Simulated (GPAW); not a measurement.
# How the form of the self-energy moves the gap of SnTe (Fm-3m)

Wanted: the gap of SnTe (Fm-3m) under several approximations, with cost.

Calculated with GPAW 26.7.0; PBE and many-body steps on it, plane waves.

The database entry behind the starting cell differs from later determinations by our own check (about 0.3 % short), so it need not match the best structure at ambient conditions.

### Step 1. Starting point

It takes space group Fm-3m (No. 225, cubic). Conventional cell: a = 6.302 Å, b = 6.302 Å, c = 6.302 Å, α = 90.00°, β = 90.00°, γ = 90.00°. Nearest to Sn lie 6 Te at 3.15 Å. Te has 6 Sn at 3.15 Å nearest. Farther neighbours and most contacts between anions are not listed.

Structure file:

```
Sn Te
1.0
     0.00000    3.15085    3.15085
     3.15085    0.00000    3.15085
     3.15085    3.15085    0.00000
Sn Te
1 1
Direct
  0.00000 0.00000 0.00000
  0.50000 0.50000 0.50000
```

The cell and positions come from the Crystallography Open Database and are kept as given unless a step says otherwise. Spin-orbit coupling is left out unless a step names it.

### Step 2. Empty states on the mesh, 4×4×4 mesh, 270 bands

This step: GPAW 26.7.0; DFT, PBE, plane waves, PAW.

The sums over transitions need many empty states on a uniform mesh; this step solves for them.

run.py

```python
import json
import numpy as np
from gpaw.mpi import world
from gpaw import GPAW

calc = GPAW('gs.gpw').fixed_density(kpts={'size': (4, 4, 4), 'gamma': True},
    parallel={'domain': 1, 'band': 1},
    txt='nscf.txt')
calc.diagonalize_full_hamiltonian(nbands=270)
calc.write('full.gpw', mode='all')
res = {}
kpts = calc.get_ibz_k_points()
res['kpts'] = kpts
res['eigenvalues'] = [calc.get_eigenvalues(kpt=k) for k in range(len(kpts))]
res['n_electrons'] = calc.get_number_of_electrons()

if world.rank == 0:
    with open('result.json', 'w') as f:
        json.dump(res, f, default=lambda x: x.tolist())
```

Command:

```console
$ mpirun -n 4 gpaw python run.py
```

Numbers of over 12 decimals in the logs are rounded to 6 here.

Output:

```text
Diagonalizing LCAO Hamiltonian
Converting LCAO to pw mode
convergence criteria:
- Maximum integral of absolute [eigenst]ate change: 4e-08 eV^2 / valence electron
maximum number of iterations: 100

SCF iterations
|iter     |     time |      energy | eigst |  dens |
|iter:   1|  |             | +1.71 |       |
|iter:   2|  |             | -0.27 |       |
|iter:   3|  |             | -1.92 |       |
|iter:   4|  |             | -3.38 |       |
|iter:   5|  |             | -4.79 |       |
|iter:   6|  |             | -5.96 |       |
|iter:   7|  |             | -6.97 |       |
|iter:   8|  |             | -7.54c|       |
SCF steps: 8
  __  _  _
 | _ |_)|_||  |
 |__||  | ||/\| - 26.7.0

Input parameters:
  mode=PW(ecut=450.000000),
  convergence={'density': 1e-06, 'bands': -3},
  gpts=array([24, 24, 24]),
  kpts=MonkhorstPack(size=(4, 4, 4), gamma=True),
  maxiter=100,
  nbands=17,
  occupations=Occupations(name='fermi-dirac', width=0.001, fixmagmom=False),
  parallel={'domain': 1, 'band': 1},
  xc=XC(name='PBE')
Matrix size: 1363x1363
# Writing to full.gpw (mode='all')
  [... matrices ...]

timing:  # [seconds]
  Total: 6.961  # ━━━━━━━━━━━━━━━━━━━━━━━━━━━━━━━━━━━━━━━━━━━━━━━━━━━━━━━━━━━
```

It took 12 s on 4 MPI ranks of Intel Xeon Platinum 8259CL at 2.50GHz (Skylake/Cascade Lake), shared host; peak memory 1.3 GiB; 49 s of CPU time.

Numbers from this step:

```
gap                                                           : 0.1055 eV
k of the valence top                                          : 0.5, 0.5, 0.5
k of the conduction bottom                                    : 0.5, 0.5, 0.5
least direct gap                                              : 0.1055 eV
k points computed                                             : 8
lowest point of the top converged band, above the valence top : 132.7945 eV
```

On this mesh the gap is 0.105 eV.

### Step 3. G0W0, Godby-Needs plasmon pole

G0W0 replaces the xc potential by the self-energy, built once from these orbitals. Only a window of levels is corrected, while the sums run over the empty bands that the input names.

This step: G0W0 with a vertex from the rALDA kernel on PBE, plane waves, PAW.

run.py

```python
import json
import numpy as np
from gpaw.mpi import world
from gpaw.response.g0w0 import G0W0

gw = G0W0('full.gpw',
    filename='gw',
    kpts=[0, 7],
    bands=(8, 12),
    ecut=150,
    nbands=260,
    integrate_gamma='WS',
    ppa=True,
    xc='rALDA',
    fxc_mode=None,
    fxc_modes=['GWP', 'GWS', 'GWG'],
    do_GW_too=True)
gw.calculate()
res = {mode: {k: v for k, v in r.items() if k != 'sigma_eskwn'}
       for mode, r in gw.all_results.items()}

if world.rank == 0:
    with open('result.json', 'w') as f:
        json.dump(res, f, default=lambda x: x.tolist())
```

Command:

```console
$ mpirun -n 4 gpaw python run.py
```

Output:

```text
Using integrator: PointIntegrator
FrequencyGridDescriptor(from 0.000+0.000j to 0.000+27.211j eV, 2 points)
Nonperiodic BCs:  [False False False]
Using integrator: PointIntegrator
FrequencyGridDescriptor(from 0.000+0.000j to 0.000+27.211j eV, 2 points)
Nonperiodic BCs:  [False False False]
  ___  _ _ _
 |   || | | |
 | | || | | |
 |__ ||_____|
 |___|

BZ k-points: Symmetries present (total): 48

  [... matrices ...]
64 k-points: 4 x 4 x 4 Monkhorst-Pack grid + [1/8,1/8,1/8]
8 k-points in the irreducible part of the Brillouin zone
       k-points in crystal coordinates                weights
   0:     0.00000000    0.00000000    0.00000000          1/64
   1:     0.25000000    0.25000000    0.00000000          6/64
   2:     0.25000000    0.25000000    0.25000000          8/64
   3:     0.50000000    0.25000000   -0.25000000          6/64
   4:     0.50000000    0.25000000    0.25000000         12/64
   5:     0.50000000    0.50000000    0.00000000          3/64
   6:     0.50000000    0.50000000    0.25000000         24/64
   7:     0.50000000    0.50000000    0.50000000          4/64

Distributing spins, k-points and bands (1 x 2 x 4) over 4 processes
Number of blocks: 1

Quasi particle states:
k-points (IBZ indices): [0, 7]
Band range: (8, 12)
  [... matrices ...]
Computational parameters:
Plane wave cut-off: 150 eV
Number of bands: 260
Coulomb cutoff: None
Broadening: 0.1 eV

fxc modes: GW, GWG, GWP, GWS
Kernel: rALDA
Using Godby-Needs plasmon-pole approximation:
  Fitting energy: i*E0, E0 = 1.000 Hartree
Summing all q:

Calculating screened Coulomb potential
No Coulomb truncation
FrequencyGridDescriptor(from 0.000+0.000j to 0.000+27.211j eV, 2 points)
Removing empty qpoint cache files...

Calculating chi0 body with:
    Ground state adapter containing:
    Number of spins: 1
    Number of kpoints: 64
    Number of irreducible kpoints: 8
    Number of completely occupied states: 10
    Number of partially occupied states: 10
    Occupied states memory: 2.109375 M / cpu

    Linear response parametrization:
    q_c: [0.0, 0.0, 0.0]
    Number of frequency points: 2
    Planewave cutoff: 150.0
    Number of bands: 260
    Number of planewaves: 259
    Broadening (eta): 1e-06
    comm.size: 4
    kncomm.size: 4
    blockcomm.size: 1

    Memory estimate of potentially large arrays:
        chi0_wGG: 2.047150 M / cpu
Integrating chi0 body.

Symmetries of q_c:
    Direct symmetries (Uq -> q): 48
    Indirect symmetries (TUq -> q): 0
In total 48 allowed symmetries.

  [... matrices ...]
8 groups of equivalent kpoints. 87.5% reduction.

Integral kind: response function
Integrating chi0 head and wings.

Symmetries of q_c:
    Direct symmetries (Uq -> q): 48
    Indirect symmetries (TUq -> q): 0
In total 48 allowed symmetries.

  [... matrices ...]
8 groups of equivalent kpoints. 87.5% reduction.

Integral kind: response function wings
Calculating rALDA kernel at 150.0 eV cutoff
q point 0 complete
q point 1 complete
q point 2 complete
q point 3 complete
q point 4 complete
q point 5 complete
q point 6 complete
q point 7 complete

Calculating chi0 body with:
    Ground state adapter containing:
    Number of spins: 1
    Number of kpoints: 64
[... the further q-points ...]

Results:
f:      Occupation numbers
eps:     KS-eigenvalues [eV]
vxc:     KS vxc [eV]
exx:     Exact exchange [eV]
sigma:   Self-energies [eV]
dsigma:  Self-energy derivatives
Z:       Renormalization factors
qp:      QP-energies [eV]

k-point 0 (0): (0.000, 0.000, 0.000)                GWP
band       f     eps     vxc     exx   sigma  dsigma       Z      qp
                                                                  GWP
   8   1.000   4.305 -13.355 -15.236   1.356  -0.326   0.754   3.910
   9   1.000   4.305 -13.355 -15.236   1.357  -0.326   0.754   3.910
  10   0.000   9.802 -12.782  -7.997  -5.075  -0.357   0.737   9.588
  11   0.000   9.802 -12.782  -7.997  -5.075  -0.357   0.737   9.588
                                                                  GWS
   8   1.000   4.305 -13.355 -15.236   1.950  -0.291   0.774   4.358
   9   1.000   4.305 -13.355 -15.236   1.950  -0.291   0.774   4.358
[...]
GWG
[...]
GW
[...]
k-point 1 (7): (0.500, 0.500, 0.500)                GWP
band       f     eps     vxc     exx   sigma  dsigma       Z      qp
                                                                  GWP
[...]
GWS
[...]
GWG
[...]
GW
[...]
9   1.000   6.467 -11.454 -10.547  -1.174  -0.281   0.780   6.258
  10   0.000   6.573 -14.338 -12.059  -2.414  -0.289   0.776   6.467
  11   0.000   6.817 -11.564  -8.539  -3.339  -0.290   0.775   6.574
```

It took 16 min on 4 MPI ranks; peak memory 5.5 GiB.

This step gave:

```yaml
gap_with_the_vertex_in_the_polarisability: 0.2318 eV
gap_with_the_vertex_in_the_self_energy: 0.1479 eV
gap_with_the_vertex_in_both: 0.1636 eV
g0w0_gap_on_the_points_computed: 0.2085 eV
least_direct_g0w0_gap_on_the_computed_points: 0.2085 eV
z_at_the_valence_top: 0.7804
z_at_the_conduction_bottom: 0.7760
starting_gap_on_the_mesh: 0.1055 eV
k_of_the_valence_top: 0.5, 0.5, 0.5
k_of_the_conduction_bottom: 0.5, 0.5, 0.5
```

The gap on the mesh goes from 0.11 eV to 0.21 eV, a correction of +0.10 eV.

### Step 4. G0W0 with rALDA vertex

Changes to run.py since step 3:

```diff
@@ -9,4 +9,4 @@
     bands=(8, 12),
-    ecut=150,
-    nbands=260,
+    ecut=90,
+    nbands=121,
     integrate_gamma='WS',
@@ -14,5 +14,3 @@
     xc='rALDA',
-    fxc_mode=None,
-    fxc_modes=['GWP', 'GWS', 'GWG'],
-    do_GW_too=True)
+    fxc_mode='GWG')
 gw.calculate()
```

Command:

```console
$ mpirun -n 4 gpaw python run.py
```

Output:

```text
Using integrator: PointIntegrator
FrequencyGridDescriptor(from 0.000+0.000j to 0.000+27.211j eV, 2 points)
Nonperiodic BCs:  [False False False]
Using integrator: PointIntegrator
FrequencyGridDescriptor(from 0.000+0.000j to 0.000+27.211j eV, 2 points)
Nonperiodic BCs:  [False False False]
  ___  _ _ _
 |   || | | |
 | | || | | |
 |__ ||_____|
 |___|

BZ k-points: Symmetries present (total): 48

  [... matrices ...]
64 k-points: 4 x 4 x 4 Monkhorst-Pack grid + [1/8,1/8,1/8]
8 k-points in the irreducible part of the Brillouin zone
       k-points in crystal coordinates                weights
   0:     0.00000000    0.00000000    0.00000000          1/64
   1:     0.25000000    0.25000000    0.00000000          6/64
   2:     0.25000000    0.25000000    0.25000000          8/64
[...]
6:     0.50000000    0.50000000    0.25000000         24/64
   7:     0.50000000    0.50000000    0.50000000          4/64

Distributing spins, k-points and bands (1 x 2 x 4) over 4 processes
Number of blocks: 1

Quasi particle states:
k-points (IBZ indices): [0, 7]
Band range: (8, 12)
  [... matrices ...]
Computational parameters:
Plane wave cut-off: 90 eV
Number of bands: 121
Coulomb cutoff: None
Broadening: 0.1 eV

fxc modes: GWG
Kernel: rALDA
Using Godby-Needs plasmon-pole approximation:
  Fitting energy: i*E0, E0 = 1.000 Hartree
Summing all q:

Calculating screened Coulomb potential
No Coulomb truncation
FrequencyGridDescriptor(from 0.000+0.000j to 0.000+27.211j eV, 2 points)
Removing empty qpoint cache files...

Calculating chi0 body with:
    Ground state adapter containing:
    Number of spins: 1
    Number of kpoints: 64
    Number of irreducible kpoints: 8
    Number of completely occupied states: 10
    Number of partially occupied states: 10
[...]
Number of frequency points: 2
    Planewave cutoff: 90.0
    Number of bands: 121
    Number of planewaves: 113
    Broadening (eta): 1e-06
    comm.size: 4
    kncomm.size: 4
    blockcomm.size: 1

    Memory estimate of potentially large arrays:
        chi0_wGG: 0.389679 M / cpu
Integrating chi0 body.

Symmetries of q_c:
    Direct symmetries (Uq -> q): 48
    Indirect symmetries (TUq -> q): 0
In total 48 allowed symmetries.

  [... matrices ...]
8 groups of equivalent kpoints. 87.5% reduction.

Integral kind: response function
Integrating chi0 head and wings.

Symmetries of q_c:
    Direct symmetries (Uq -> q): 48
    Indirect symmetries (TUq -> q): 0
In total 48 allowed symmetries.

  [... matrices ...]
8 groups of equivalent kpoints. 87.5% reduction.

Integral kind: response function wings
Calculating rALDA kernel at 90.0 eV cutoff
q point 0 complete
q point 1 complete
q point 2 complete
[...]
q point 6 complete
q point 7 complete

Calculating chi0 body with:
    Ground state adapter containing:
    Number of spins: 1
    Number of kpoints: 64
    Number of irreducible kpoints: 8
[... the further q-points ...]

Results:
f:      Occupation numbers
eps:     KS-eigenvalues [eV]
vxc:     KS vxc [eV]
exx:     Exact exchange [eV]
sigma:   Self-energies [eV]
dsigma:  Self-energy derivatives
Z:       Renormalization factors
qp:      QP-energies [eV]

k-point 0 (0): (0.000, 0.000, 0.000)                GWG
band       f     eps     vxc     exx   sigma  dsigma       Z      qp
                                                                  GWG
   8   1.000   4.305 -13.355 -15.236   2.002  -0.303   0.767   4.398
   9   1.000   4.305 -13.355 -15.236   2.002  -0.303   0.767   4.398
  10   0.000   9.802 -12.782  -7.997  -4.243  -0.319   0.758  10.213
[...]
k-point 1 (7): (0.500, 0.500, 0.500)                GWG
band       f     eps     vxc     exx   sigma  dsigma       Z      qp
                                                                  GWG
[...]
10   0.000   6.573 -14.338 -12.059  -1.823  -0.275   0.784   6.930
  11   0.000   6.817 -11.564  -8.539  -2.730  -0.273   0.786   7.049
```

It took 2.8 min on 4 MPI ranks; peak memory 3 GiB.

Numbers from this step:

| Property | Result |
| --- | --- |
| quasiparticle gap on the points computed | 0.2016 eV |
| least direct quasiparticle gap on the computed points | 0.2016 eV |
| Z at the valence top | 0.7913 |
| Z at the conduction bottom | 0.7843 |
| starting gap on the mesh | 0.1055 eV |
| k of the valence top | 0.5, 0.5, 0.5 |
| k of the conduction bottom | 0.5, 0.5, 0.5 |

Against G0W0 in GPAW (4×4×4 mesh, 260 bands, screening to 150 eV, Godby-Needs plasmon pole), the gap moves by −0.007 eV.

### Step 5. The runs together

Times are wall times on 4 MPI ranks of Intel Xeon Platinum 8259CL at 2.50GHz (Skylake/Cascade Lake), shared host, good to a factor of about two.

```csv
run,mesh,bands,screening cutoff (eV),DFT gap (eV),gap on the mesh (eV),direct (eV),time
"G0W0, Godby-Needs plasmon pole",4×4×4,260,150,0.105,0.208,0.208,16 min
G0W0 with rALDA vertex,4×4×4,121,90,0.105,0.202,0.202,2.8 min
```

### Step 6. Results

- G0W0, Godby-Needs plasmon pole: 0.208 eV
- G0W0 with rALDA vertex: 0.202 eV
- known limits: not at the basis limit; model gap, bands may invert with spin-orbit coupling; no spin-orbit coupling; coarse k mesh

In words: G0W0 with rALDA vertex: −0.007 eV against G0W0, Godby-Needs plasmon pole, at other bands or cutoff, so not like for like. With the rALDA kernel as a vertex the gap is 0.23 eV (in the polarisability), 0.15 eV (in the self-energy) and 0.16 eV (in both), against 0.21 eV without. Bands and cutoff are finite, so the gap is not at the basis limit. The miss can reach some tenths of an eV and take either sign; the mesh is an error of its own. These stock PAW sets were not made for GW; the filled d or f shell of Te lies in the frozen core, which bears on start and correction. In the G0W0 runs levels were corrected at 2 k points alone, so a gap called «on the mesh» is the least over those, and an edge elsewhere would be missed. The 4×4×4 mesh is coarse for this cell, which bears on the long-range parts of exchange and screening. With atoms this heavy and so narrow a gap, spin-orbit coupling can invert the bands. These scalar-relativistic gaps are then model values, not to be set against experiment, and a spin-orbit change taken from DFT can't simply be added.

[Paths, hosts, dates, memory and timing lines, banners, echoed tables and standing remarks are left out of the program output.]

[Logs are printed without paths, hosts, clocks, repeated set-up lines and the standing remarks that a program may print on its own settings, such as how far it seeks lower states.]

[Runs of the session that timed out or met a known fault of the program may be left out.]

[Hosts, paths, dates, database ids (printed as entryN), source tags and the programs' standing remarks are cut or masked in the printed files.]
